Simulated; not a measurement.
# Bands by layer and vacuum level of monolayer GeS, strain +1 %, part 2 of 3

Aim: the bands that angle-resolved photoemission would see on monolayer GeS, strain +1 %, and the vacuum level.

DFT, PBEsol, plane-wave PAW, scalar-relativistic; PAW set soft_1.

So far, gap on the k-mesh (eV): step 2 (the crystal that the slab is cut from) 1.05.

### Step 4. Layer-resolved bands, DOS and potential

The main run: bands along the zone's path, the projected DOS and the planar potential.

input.yaml reads:

```yaml
crystal:
  lattice:
    - [3.68246, 0.0, 0.0]
    - [0.0, 4.34199, 0.0]
    - [0.0, 0.0, 17.6810398]
  atoms:
    - { symbol: Ge, position: [0.75, 0.6240935382, 0.5706723979] }
    - { symbol: S, position: [0.25, 1.0013064618, 0.5609027356] }
    - { symbol: S, position: [0.75, 0.5013064618, 0.4390972644] }
    - { symbol: Ge, position: [0.25, 0.1240935382, 0.4293276021] }
kpoints:
  mp_grid: { grid: [8, 6, 1] }
scf:
  occupations: { method: fermi_dirac, width: 0.02 }
  n_extra_bands: 8
hamiltonian:
  xc: pbesol
  pseudopotentials: { kind: paw, paw: { folder: soft_1 }, xc_functional: pbe }
output:
  forces: true
  write_potential: true
  volumetric_format: []
  dos:
    projected: true
    de: 0.05
    e_range: [-30, 12]
    method: { smearing: { sigma: 0.12, scheme: gaussian } }
  eigenstates:
    kpoints:
      - [0.5, 0.0, 0.0]
      - [0.45833333, 0.0, 0.0]
      - [0.41666667, 0.0, 0.0]
      - [0.375, 0.0, 0.0]
      - [0.33333333, 0.0, 0.0]
      - [0.29166667, 0.0, 0.0]
      # [... 40 more points ...]
      - [0.5, 0.08333333, 0.0]
      - [0.5, 0.04166667, 0.0]
    e_range: [-8.0, 6.0]
    unfold:
      supercell_matrix: [[1, 0, 0], [0, 1, 0], [0, 0, 1]]
      layers:
        axis: 3
        edges: [0.203096, 0.43177, 0.466065, 0.533935, 0.56823, 0.796903]
```

On the command line:

```console
> dft run input.yaml --threads 4 --pin off --max-ram 11264MiB --backend cpu --events-out ev --progress --plain --runs-dir out
```

Numbers of over 12 decimals in the logs are rounded to 6 here.

The log of the run:

```text
[...]
Crystal: 4 atoms, lattice volume = 282.706 Å³
Basis set: ecut = 420 eV, 5541 PW (Γ), exchange–correlation on 50×60×240 points (8 copies of the dense FFT grid, shifted against one another)
Bands: 28, of which v1, the nominal top of the filled ones, is band 20 counted from 1 (19 counted from 0)
Symmetry: 4 space group operations
[...]
k-points: 20 of 48 (time reversal used)
[...]
SCF iter   1: F=—  HF=-10278.073002 eV  |F-HF|=—  |Δ(HF+E_count)|=         —  Δρ=1.90e-2  dr2=1.57e0  ethr=3.10e-3  ⟨swp⟩=9.0  Hψ=3254  notcnv=0
[...]
SCF iter   8: F=-10277.652251 eV  HF=-10277.652251 eV  |F-HF|=2.73e-8  |Δ(HF+E_count)|=   2.68e-7  Δρ=3.67e-6  dr2=4.33e-8  ethr=2.50e-10  ⟨swp⟩=17.4  Hψ=4854  notcnv=0
SCF 1 converged in 8 iterations: F = -10277.652251 eV  dr2 = 4.33e-8
[...]
SCF converged after 8 iterations
Free energy (F): -10277.652251 eV
[...]
Internal energy: -10277.652251 eV  (E = F + TS)
E sigma→0 (E₀):  -10277.652251 eV
Fermi energy:    -0.699110 eV
[...]
--- Forces (eV/Å), atoms counted from 1 ---
  atom   1  Ge     0.00000000    -0.00755093    -0.01899733
  atom   2  S     -0.00000000     0.00755294    -0.00687220
  atom   3  S     -0.00000000     0.00755294     0.00687220
  atom   4  Ge     0.00000000    -0.00755093     0.01899733
  max |Σ_I F_I| component: 4.02e-6 eV/Å
--- Band table (eV; the first three rows and the last of 20) ---
  k-point 0: bands = [... 16 lower, -4.5576, -3.0936, -3.0849, -1.5590, 0.3776, 1.2627, 2.0327, 2.9393, ... 4 higher]
  k-point 1: bands = [... 16 lower, -4.4214, -3.1036, -2.4631, -1.9050, 0.6424, 1.4485, 1.4593, 2.5026, ... 4 higher]
  k-point 2: bands = [... 16 lower, -3.7972, -3.2250, -2.4268, -1.5189, 0.4808, 1.1832, 1.6367, 1.9715, ... 4 higher]
  k-point 19: bands = [... 16 lower, -5.1828, -5.1828, -2.7529, -2.7529, 2.1434, 2.1434, 3.3482, 3.3482, ... 4 higher]
```

Elapsed: 6.3 s, on 4 threads of Intel Xeon 6975P-C (Granite Rapids), shared host; peak memory 0.66 GiB; 23 s of CPU time.

This step gave:

```
free energy                                                         : -10277.6523 eV
Fermi energy                                                        : -0.6991 eV
gap on the k-mesh                                                   : 1.638 eV
share of occupied states in no projected shell                      : 0.0044 of the occupied states in the window
ionisation potential, upper face                                    : 5.026 eV
upper vacuum level less the lowest empty level (Kohn–Sham affinity) : 3.459 eV
ionisation potential, lower face                                    : 5.026 eV
gap on the path                                                     : 1.567 eV
```

A(k,E), total over k along the path and E. Zero: valence-band maximum.

Ten even steps from '0' (0.02 eV⁻¹) to '9' (4.20 eV⁻¹), each cell a mean:
```
522254221232248976435544346976
253524433323566532543233531241
547322233453431125200000042036
452452111235325651000000004312
532212333211232100000000000466
111000000000000000000000000011
000000000000000000000000000000
000000010000110000000000000000
000123333312324552000000000000
345421000154233214410000011343
432233212321210000366666665444
111112465333332100011111110011
653322110012467743210000001256
223311111246445674552000025532
653234444542321033015312552256
124654333332100004201465324521
000123333100000000432344563000
000000221000000000045543210000
000002212200000000000000000000
000021000120000000000000000000
000210000012000000000000000000
002100000001200000000000000000
```
Columns: k along the path (Å⁻¹) from 0 to 3.15 (not evenly spaced); rows upwards: E (eV) from -6.88 to 4.06.

A(k,E), top over k along the path and E. Zero: valence-band maximum.

Values in eV⁻¹, 12 rows by 16 columns, each cell a mean:
```
0.45 0.36 0.42 0.35 0.28 0.27 0.37 0.77 0.85 0.58 0.55 0.54 0.54 0.46 0.69 0.60
0.54 0.58 0.31 0.21 0.26 0.48 0.52 0.38 0.40 0.35 0.08 0.05 0.06 0.28 0.22 0.44
0.44 0.26 0.25 0.30 0.31 0.23 0.22 0.29 0.21 0.04 0.02 0.02 0.02 0.03 0.29 0.49
0.06 0.05 0.04 0.05 0.05 0.04 0.05 0.05 0.04 0.03 0.02 0.02 0.02 0.02 0.03 0.05
0.07 0.13 0.29 0.31 0.31 0.25 0.25 0.27 0.37 0.20 0.04 0.03 0.03 0.04 0.06 0.06
0.52 0.49 0.32 0.20 0.19 0.40 0.34 0.23 0.11 0.34 0.52 0.52 0.53 0.54 0.54 0.51
0.33 0.25 0.26 0.34 0.35 0.23 0.32 0.45 0.33 0.19 0.14 0.15 0.14 0.12 0.14 0.32
0.37 0.26 0.21 0.19 0.21 0.33 0.40 0.48 0.62 0.49 0.45 0.13 0.09 0.37 0.45 0.39
0.21 0.39 0.43 0.39 0.40 0.33 0.20 0.05 0.05 0.28 0.13 0.42 0.49 0.34 0.35 0.21
0.02 0.03 0.09 0.31 0.27 0.05 0.02 0.01 0.01 0.06 0.34 0.39 0.36 0.20 0.04 0.02
0.01 0.03 0.21 0.11 0.12 0.20 0.03 0.01 0.01 0.01 0.03 0.03 0.03 0.02 0.01 0.01
0.01 0.18 0.06 0.01 0.01 0.08 0.20 0.02 0.00 0.01 0.01 0.01 0.01 0.01 0.01 0.00
```
Columns: k along the path (Å⁻¹) from 0 to 3.15 (not evenly spaced); rows upwards: E (eV) from -6.88 to 4.06.

A(k,E), middle over k along the path and E. Zero: valence-band maximum.

Values in eV⁻¹, 12 rows by 16 columns, each cell a mean:
```
0.21 0.18 0.37 0.30 0.20 0.23 0.26 0.41 0.41 0.33 0.39 0.39 0.41 0.35 0.34 0.29
0.31 0.35 0.24 0.21 0.26 0.39 0.29 0.17 0.22 0.29 0.05 0.04 0.05 0.27 0.19 0.24
0.24 0.21 0.14 0.14 0.15 0.11 0.17 0.15 0.11 0.03 0.01 0.01 0.01 0.03 0.26 0.29
0.03 0.04 0.02 0.03 0.03 0.02 0.03 0.04 0.03 0.02 0.01 0.01 0.01 0.01 0.03 0.03
0.05 0.08 0.18 0.19 0.19 0.15 0.14 0.25 0.33 0.12 0.02 0.02 0.02 0.02 0.03 0.04
0.35 0.28 0.14 0.09 0.09 0.19 0.23 0.21 0.10 0.18 0.26 0.28 0.29 0.27 0.27 0.34
0.33 0.19 0.14 0.15 0.16 0.14 0.30 0.44 0.31 0.16 0.09 0.08 0.08 0.07 0.11 0.32
0.46 0.33 0.26 0.23 0.25 0.43 0.46 0.46 0.61 0.45 0.39 0.10 0.06 0.30 0.42 0.47
0.27 0.47 0.48 0.41 0.40 0.30 0.17 0.04 0.05 0.31 0.12 0.32 0.36 0.36 0.47 0.28
0.02 0.03 0.08 0.22 0.19 0.04 0.02 0.01 0.01 0.07 0.35 0.39 0.40 0.25 0.05 0.02
0.01 0.02 0.11 0.06 0.08 0.12 0.02 0.01 0.01 0.01 0.03 0.03 0.03 0.02 0.01 0.01
0.01 0.09 0.03 0.01 0.01 0.05 0.12 0.01 0.00 0.01 0.01 0.01 0.01 0.01 0.01 0.00
```
Columns: k along the path (Å⁻¹) from 0 to 3.15 (not evenly spaced); rows upwards: E (eV) from -6.88 to 4.06.

Peaks of A(k,E) at the labelled points: for each region the eleven nearest the zero at most, each over 6 % of that point's highest, and the highest may be left out; weight and spread sum the levels within three half widths or 0.3 eV, so near peaks share levels. Peaks of the spectral function, the first 40 of 74 rows:

```
point  weight on  E (eV)  A (1/eV)  weight near the peak  rms spread of levels (eV)
    X      total   -3.18     4.363                     2                          0
    X      total   -2.22     4.411                     2                          0
    X      total   -0.94     4.335                     2                          0
    X      total    1.92     4.422                     2                          0
    X      total    2.74     4.458                     2                          0
    X      total    3.94     4.322                     2                          0
    X        top   -3.18      0.91                 0.416                          0
    X        top   -2.22      0.98                 0.443                          0
    X        top   -0.94     1.213                 0.562                          0
    X        top    1.92     1.189                 0.539                          0
    X        top    2.74     1.128                 0.504                          0
    X        top    3.94     1.305                 0.606                          0
    X     middle   -3.18     1.233                 0.569                          0
    X     middle   -2.22     1.043                 0.472                          0
    X     middle   -0.94      0.83                 0.382                          0
    X     middle    1.92      0.61                 0.274                          0
    X     middle    2.74     0.663                 0.298                          0
    X     middle    3.94     0.602                 0.278                          0
    Γ      total   -4.86     2.265                     1                          0
    Γ      total   -4.14     2.404                     1                          0
    Γ      total   -3.56     2.478                     1                          0
    Γ      total   -3.04     2.394                     1                          0
    Γ      total   -1.58     4.302                     2                      0.004
    Γ      total   -0.04     2.208                     1                          0
    Γ      total     1.9     2.249                     1                          0
    Γ      total    2.78     2.323                     1                          0
    Γ      total    3.56     2.356                     1                          0
    Γ        top   -4.86     0.634                 0.281                          0
    Γ        top   -4.14     0.722                 0.311                          0
    Γ        top   -3.56     0.481                 0.186                          0
    Γ        top   -3.04     0.428                 0.173                          0
    Γ        top   -1.56     1.067                 0.496                      0.004
    Γ        top   -0.04     0.738                 0.338                          0
    Γ        top     1.9     0.725                 0.328                          0
    Γ        top    2.78     0.463                 0.192                          0
    Γ        top    3.56     0.572                 0.244                          0
    Γ     middle   -4.86     0.424                 0.185                          0
    Γ     middle   -4.14     0.513                 0.212                          0
    Γ     middle   -3.56      0.62                 0.257                          0
    Γ     middle   -3.04     0.536                 0.225                          0
```

The DOS has structure finer than the step of the table below, so its rows give means over 1 eV, whole bins alone (the curve runs from -26.0 to 5.29 eV). Peaks (eV: height): total -24.1: 81.3; S 3p -3.7: 2.90, -2.5: 3.87, -2.1: 2.65, -0.4: 2.27; Ge 4p 2.8: 2.82, 3.4: 2.48, 3.7: 3.02, 4.1: 2.49; Ge 4s -7.9: 2.77, -6.8: 0.819, -5.7: 0.370, -0.9: 0.822; S 3s -13.5: 1.07, -13.0: 1.31, -12.3: 3.52.

DOS against E, zero at the valence-band maximum; means over each step; values in states/eV/cell:

```
E (eV)    total    S 3p    Ge 4p   Ge 4s     S 3s    Ge 3d
   -25   6.4e-4       0        0       0        0   6.4e-4
   -24     20.0  0.0152  0.00147  1.0e-4  0.00697     20.0
   -23        0       0        0       0        0        0
   -22        0       0        0       0        0        0
   -21        0       0        0       0        0        0
   -20        0       0        0       0        0        0
   -19        0       0        0       0        0        0
   -18        0       0        0       0        0        0
   -17        0       0        0       0        0        0
   -16        0       0        0       0        0        0
   -15        0       0        0       0        0        0
   -14    0.688  0.0178    0.101   0.163    0.405   2.9e-4
   -13     1.59  0.0363    0.279   0.200     1.06  0.00252
   -12     1.73  0.0141    0.254  0.0846     1.36  0.00452
   -11        0       0        0       0        0        0
   -10        0       0        0       0        0        0
    -9   2.3e-4  7.5e-5        0  1.5e-4        0        0
    -8     2.30   0.674   0.0774    1.41    0.127   8.7e-4
    -7     1.08   0.316   0.0456   0.549    0.159   6.6e-4
    -6    0.495   0.141   0.0209   0.220    0.111   2.8e-4
    -5    0.557   0.281    0.156  0.0726   0.0433   3.9e-4
    -4     2.53    1.55    0.775   0.136   0.0390  0.00281
    -3     2.69    1.81    0.711  0.0859   0.0475  0.00317
    -2     2.45    1.89    0.442  0.0508   0.0315  0.00319
    -1     2.72    1.39    0.749   0.511   0.0248  0.00105
     0     1.19   0.679    0.258   0.212   0.0149   7.1e-4
     1  0.00723  8.9e-4  0.00502  4.5e-5   9.0e-4        0
     2     1.47   0.202     1.01  0.0371    0.136   3.9e-4
     3     3.37   0.643     2.12  0.0869    0.201   9.2e-4
     4     3.44   0.823     2.12  0.0561   0.0941   9.2e-4
```

Sums over each group's atoms; a table of it gives point samples, which can step over narrow peaks. The DOS of the group by E, zero at the valence-band maximum; 7 of 10 lines; values in states/eV:

```
E (eV)  layer 1: S 3p  layer 2: S 3p  layer 1: Ge 4p  layer 2: Ge 4p  layer 1: Ge 4s  layer 2: Ge 4s  layer 1: S 3s
   -25              0              0               0               0               0               0              0
   -24         0.0156         0.0156         0.00151         0.00151          1.0e-4          1.0e-4        0.00673
   -23              0              0               0               0               0               0              0
   -22              0              0               0               0               0               0              0
   -21              0              0               0               0               0               0              0
   -20              0              0               0               0               0               0              0
   -19              0              0               0               0               0               0              0
   -18              0              0               0               0               0               0              0
   -17              0              0               0               0               0               0              0
   -16              0              0               0               0               0               0              0
   -15              0              0               0               0               0               0              0
   -14         0.0101         0.0101          0.0563          0.0563           0.121           0.121          0.266
   -13         0.0220         0.0220           0.153           0.153           0.113           0.113          0.530
   -12        0.00263        0.00263          0.0776          0.0776          0.0148          0.0148          0.411
   -11              0              0               0               0               0               0              0
   -10              0              0               0               0               0               0              0
    -9              0              0               0               0               0               0              0
    -8          0.476          0.476          0.0419          0.0419            1.02            1.02         0.0705
    -7          0.173          0.173          0.0206          0.0206           0.289           0.289         0.0966
    -6         0.0603         0.0603         0.00618         0.00618          0.0988          0.0988         0.0494
    -5         0.0522         0.0522          0.0198          0.0198          0.0383          0.0383         0.0281
    -4          0.382          0.382           0.206           0.206          0.0482          0.0482        0.00918
    -3          0.844          0.844           0.360           0.360          0.0397          0.0397         0.0198
    -2           1.09           1.09           0.188           0.188         0.00955         0.00955         0.0191
    -1          0.863          0.863           0.489           0.489           0.345           0.345         0.0169
     0          0.208          0.208          0.0425          0.0425          0.0561          0.0561        0.00299
     1              0              0               0               0               0               0              0
     2          0.119          0.119           0.653           0.653          0.0225          0.0225         0.0967
     3          0.247          0.247           0.790           0.790          0.0375          0.0375         0.0644
     4          0.425          0.425            1.11            1.11          0.0264          0.0264         0.0556
     5          0.333          0.333           0.731           0.731          0.0186          0.0186         0.0240
```

Simulated valence spectra by photon energy, shown to 13 eV, since a deeper line would dwarf them at some energies; the 100 % can be that line's tail at the edge; this run's widths, added to any smearing of the DOS itself: Gaussian 0.45 eV, Lorentzian 0.05 eV plus 0.03 an eV of depth. Table of intensity by binding energy, zero at the valence-band maximum; values in % of the maximum within 13 eV:

```
binding energy (eV)  21.2 eV  150 eV  900 eV  1486.7 eV  9251.7 eV
                 -1    0.805    2.19    1.42       1.03      0.484
                  0     23.5    26.2    20.4       17.4       12.5
                  1     73.2    73.8    65.0       58.0       44.1
                  2     77.1    79.0    49.3       36.5       11.2
                  3     75.5    73.3    51.9       40.9       16.2
                  4     61.8    59.5    45.4       37.0       17.8
                  5     13.0    17.3    15.3       13.6       9.98
                  6     6.92    17.2    19.0       18.8       19.7
                  7     13.8    32.2    37.6       38.3       43.9
                  8     24.1    52.1    63.7       66.7       84.6
                  9     1.43    6.94    6.09       5.42       5.14
                 10    0.480    6.18    4.86       3.96       2.68
                 11    0.269    8.74    8.00       6.97       4.70
                 12        -    47.9    63.1       62.6       47.8
```

[end of part 2 of 3]

[Logs are printed without paths, hosts, clocks, repeated set-up lines and the standing remarks that a program may print on its own settings, such as how far it seeks lower states.]

[Hosts, paths, dates, database ids (printed as entryN), source tags and the programs' standing remarks are cut or masked in the printed files.]

[Maps of the electrostatic potential energy from the program leave out the sawtooth potential of an applied field or a dipole correction, so their vacuum need not be flat; work functions include it.]
